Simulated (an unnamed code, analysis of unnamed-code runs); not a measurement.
# Migration in MgIn2S4 (Fd-3m): V_S hop (3.6 Å), charge 0, part 3 of 3

Aim: the barrier of one jump in MgIn2S4 (Fd-3m) at charge 0: V_S hop (3.6 Å). The model is a cell of 56 host atoms with 1 S taken out; S is the atom that moves.

unnamed code; plane-wave PAW DFT, PBEsol; nudged elastic band between two relaxed defect structures.

So far, barrier forward (eV): step 4 (nudged elastic band, charge 0) 1.67.

### Step 5. Single point at the start point, PBEsol, denser k-mesh

Three single points on a mesh of more k-points (start, top, end) test the sampling. The start is shown; top and end are run alike.

This step: plane-wave PAW DFT, PBEsol; single point of a defect supercell on a structure of the PBEsol path.

q0.start.mesh/input.yaml

```yaml
crystal:
  lattice:
    - [10.75817517, 0.0, 0.0]
    - [0.0, 10.75817517, 0.0]
    - [0.0, 0.0, 10.75817517]
  atoms:
    - { symbol: Mg, position: [-0.00221532, -0.00118437, 0.49585397] }
    - { symbol: Mg, position: [-0.00181556, 0.50362151, 0.00161233] }
[... 1 atom line left out ...]
    - { symbol: Mg, position: [0.50846577, 0.50267982, 0.49727036] }
[... 3 atom lines left out ...]
    - { symbol: Mg, position: [0.75805016, 0.75279836, 0.74706281] }
[... 3 atom lines left out ...]
    - { symbol: In, position: [0.63368376, 0.62847952, 0.09665247] }
[... 3 atom lines left out ...]
    - { symbol: In, position: [0.88481773, 0.86462045, 0.13587965] }
[... 3 atom lines left out ...]
    - { symbol: In, position: [0.77016482, 0.60387357, 0.39546849] }
[... 3 atom lines left out ...]
    - { symbol: In, position: [0.63281117, 0.90081887, 0.37244366] }
[... 3 atom lines left out ...]
    - { symbol: S, position: [0.88082159, 0.61444535, 0.61750636] }
[... 3 atom lines left out ...]
    - { symbol: S, position: [0.86271954, 0.85534946, 0.37495791] }
[... 3 atom lines left out ...]
    - { symbol: S, position: [0.86334516, 0.62534504, 0.1449745] }
[... 11 atom lines left out ...]
    - { symbol: S, position: [0.63563085, 0.86477793, 0.13493457] }
[... 6 atom lines left out ...]
    - { symbol: S, position: [0.62086157, 0.88274739, 0.61478658] }
basis:
  ecutwfc: 420
  xc_grid: 2
hamiltonian:
  xc: pbesol
kpoints:
  mp_grid: { grid: [2, 2, 2], shift: [0.5, 0.5, 0.5] }
scf:
  occupations: { method: fixed }
  max_iter: 150
output:
  forces: true
  eigenvalues: true
checkpoint:
  write: "../q0.start.mesh.run"
  compress: false
  write_wavefunctions: false
  write_every: 100000
```

The run is started by

```sh
$ dft run input.yaml --threads 32 --pin off --max-ram 84787MiB --backend cuda --events-out ev --progress --plain --runs-dir out --max-vram 78GiB
```

Numbers of over 12 decimals in the logs are rounded to 6 here.

The log of the run:

```text
[...]
Crystal: 55 atoms, lattice volume = 1245.133 Å³
Basis set: ecut = 420 eV, 24303 PW (Γ), exchange–correlation on 144×144×144 points (8 copies of the dense FFT grid, shifted against one another)
Bands: 292, of which v1, the nominal top of the filled ones, is band 237 counted from 1 (236 counted from 0)
Symmetry: 1 space group operations
[...]
k-points: 4 of 8 (time reversal used)
[...]
SCF iter   1: F=—  HF=-131179.428899 eV  |F-HF|=—  |Δ(HF+E_count)|=         —  Δρ=4.96e-3  dr2=4.50e-1  ethr=1.77e-3  ⟨swp⟩=5.0  Hψ=3570  notcnv=0  defer=206
[...]
SCF iter   3: F=—  HF=-131179.295985 eV  |F-HF|=—  |Δ(HF+E_count)|=   1.44e-2  Δρ=4.51e-4  dr2=2.62e-3  ethr=1.33e-5  ⟨swp⟩=4.0  Hψ=1799  notcnv=0  defer=140
automatic band count: iteration 3 solves 274 bands in place of 292: the levels show a gap, and the empty bands left out lie too high to hold charge; the band table lists the bands solved (type scf.n_extra_bands for more)
SCF iter   4: F=—  HF=-131179.297242 eV  |F-HF|=—  |Δ(HF+E_count)|=   1.26e-3  Δρ=1.46e-4  dr2=5.10e-4  ethr=5.54e-7  ⟨swp⟩=2.0  Hψ=1332  notcnv=0  defer=140
[...]
SCF iter   9: F=-131179.296857 eV  HF=-131179.296857 eV  |F-HF|=4.07e-10  |Δ(HF+E_count)|=   1.94e-8  Δρ=6.60e-7  dr2=1.08e-8  ethr=2.11e-11  ⟨swp⟩=4.0  Hψ=2980  notcnv=0
SCF 1 converged in 9 iterations: F = -131179.296857 eV  dr2 = 1.08e-8
[...]
SCF converged after 9 iterations
[...]
```

Wall time 2 s (1 × NVIDIA GB200 with 32 threads of Arm Neoverse V2, shared host); peak memory 1.1 GiB; 4.8 s of CPU time.

Numbers from this step:

| Property | Result |
| --- | --- |
| free energy | -131179.2969 eV |

### Step 6. Barrier from single points, PBEsol, denser k-mesh

Analysis of the runs above: barrier from PBEsol single points on the PBEsol path.

It gives:

| Quantity | Value |
| --- | --- |
| barrier forward | 1.699 eV |
| barrier backward | 1.698 eV |
| end less start | 5.53e-4 eV |

This gives 1.699 eV against the band's 1.669 eV (backward 1.698 against 1.665 eV). This mesh holds only the band's own point and its sign variants, so it tests the average over those and no finer sampling.

### Step 7. Single point at the start point, LDA

Three single points with LDA show how much the barrier depends on that choice; lattice and path are kept. The start is shown; top and end are run alike.

This step: plane-wave PAW DFT, LDA; single point of a defect supercell on a structure of the PBEsol path.

q0.start.lda/input.yaml, as its differences from q0.start.mesh/input.yaml of step 5:

```diff
@@ -34,5 +34,5 @@
 hamiltonian:
-  xc: pbesol
+  xc: lda
 kpoints:
-  mp_grid: { grid: [2, 2, 2], shift: [0.5, 0.5, 0.5] }
+  mp_grid: { grid: [1, 1, 1], shift: [0.25, 0.25, 0.25] }
 scf:
@@ -44,3 +44,3 @@
 checkpoint:
-  write: "../q0.start.mesh.run"
+  write: "../q0.start.lda.run"
   compress: false
```

The log of the run:

```text
[...]
Crystal: 55 atoms, lattice volume = 1245.133 Å³
Basis set: ecut = 420 eV, 24303 PW (Γ), exchange–correlation on 144×144×144 points (8 copies of the dense FFT grid, shifted against one another)
Bands: 292, of which v1, the nominal top of the filled ones, is band 237 counted from 1 (236 counted from 0)
Symmetry: 1 space group operations
[...]
k-points: 1
[...]
SCF iter   1: F=—  HF=-129527.761532 eV  |F-HF|=—  |Δ(HF+E_count)|=         —  Δρ=7.97e-3  dr2=7.19e-1  ethr=1.77e-3  ⟨swp⟩=5.0  Hψ=890  notcnv=0  defer=52
[...]
SCF iter   9: F=-129527.508385 eV  HF=-129527.508385 eV  |F-HF|=4.10e-9  |Δ(HF+E_count)|=   7.54e-9  Δρ=6.49e-7  dr2=9.59e-9  ethr=2.11e-11  ⟨swp⟩=4.0  Hψ=774  notcnv=0
SCF 1 converged in 9 iterations: F = -129527.508385 eV  dr2 = 9.59e-9
[...]
SCF converged after 9 iterations
Free energy (F): -129527.508385 eV
[...]
Internal energy: -129527.508385 eV  (E = F + TS)
E sigma→0 (E₀):  -129527.508385 eV
Fermi energy:    5.868915 eV
[...]
--- Forces (eV/Å), atoms counted from 1 ---
  atom   1  Mg    -0.00114004    -0.00378338     0.01496270
  atom   2  Mg     0.00006425    -0.01114215    -0.00086340
  [... 1 atom left out ...]
  atom   4  Mg    -0.04026925    -0.06734976     0.06933508
  [... 7 atoms left out ...]
  atom  12  In     0.01346205    -0.00076264    -0.07624263
  [... 3 atoms left out ...]
  atom  16  In     0.00021769    -0.00593099     0.00735111
  [... 3 atoms left out ...]
  atom  20  In     0.06121492    -0.01685564     0.01839199
  [... 3 atoms left out ...]
  atom  24  In     0.01709314     0.07333664     0.00169970
  [... 3 atoms left out ...]
  atom  28  S      0.01997884    -0.03142605    -0.02074212
  [... 3 atoms left out ...]
  atom  32  S     -0.06538419     0.01999680    -0.05186438
  [... 3 atoms left out ...]
  atom  36  S     -0.06215547     0.04987307    -0.01486584
  [... 11 atoms left out ...]
  atom  48  S      0.03266194    -0.03935479     0.03470872
  [... 6 atoms left out ...]
  atom  55  S     -0.04205710     0.05394938    -0.03352546
  max |Σ_I F_I| component: 6.92e-6 eV/Å
--- Band table (eV) ---
[...]
```

Run time: 1.2 s. Hardware: 1 × NVIDIA GB200 with 32 threads; peak memory 1.3 GiB.

Read from the output:

| Quantity | Value |
| --- | --- |
| free energy | -129527.5084 eV |

### Step 8. Barrier from single points, LDA

Analysis of the runs above: barrier from LDA single points on the PBEsol path.

It gives:

```yaml
barrier_forward: 1.639 eV
barrier_backward: 1.636 eV
end_less_start: 0.002703 eV
```

This gives 1.639 eV against the band's 1.669 eV.

### Step 9. Results

```yaml
barrier_forward: 1.67 eV (in doubt, see below)
barrier_backward: 1.67 eV
end_less_start: 0.00 eV
hop_length: 3.38 Å
band_iterations_as_the_log_counts_them: 21
barrier_from_single_points_pbesol_denser_k_mesh: 1.70 eV (in doubt, see below)
barrier_from_single_points_lda: 1.64 eV (in doubt, see below)
```

What this shows: The top of the band lies 1.67 eV above the start and 1.67 eV above the end. In at least one step between neighbouring images a covalent bond changes partner or an atom goes far. The images sample such a step coarsely, so the top may lie higher. Across functionals on this path (PBEsol 1.669 and LDA 1.639 eV) the forward values spread by 0.030 eV. The order of the top as a saddle was not checked for all atoms, so a bent path could be lower. Keep in mind: one k-point off the zone centre stands for the whole zone; spin–orbit coupling, which can matter with heavy atoms, is left out.

[Logs are printed without paths, hosts, clocks, repeated set-up lines and the standing remarks that a program may print on its own settings, such as how far it seeks lower states.]

[Hosts, paths, dates, database ids (printed as entryN), source tags and the programs' standing remarks are cut or masked in the printed files.]
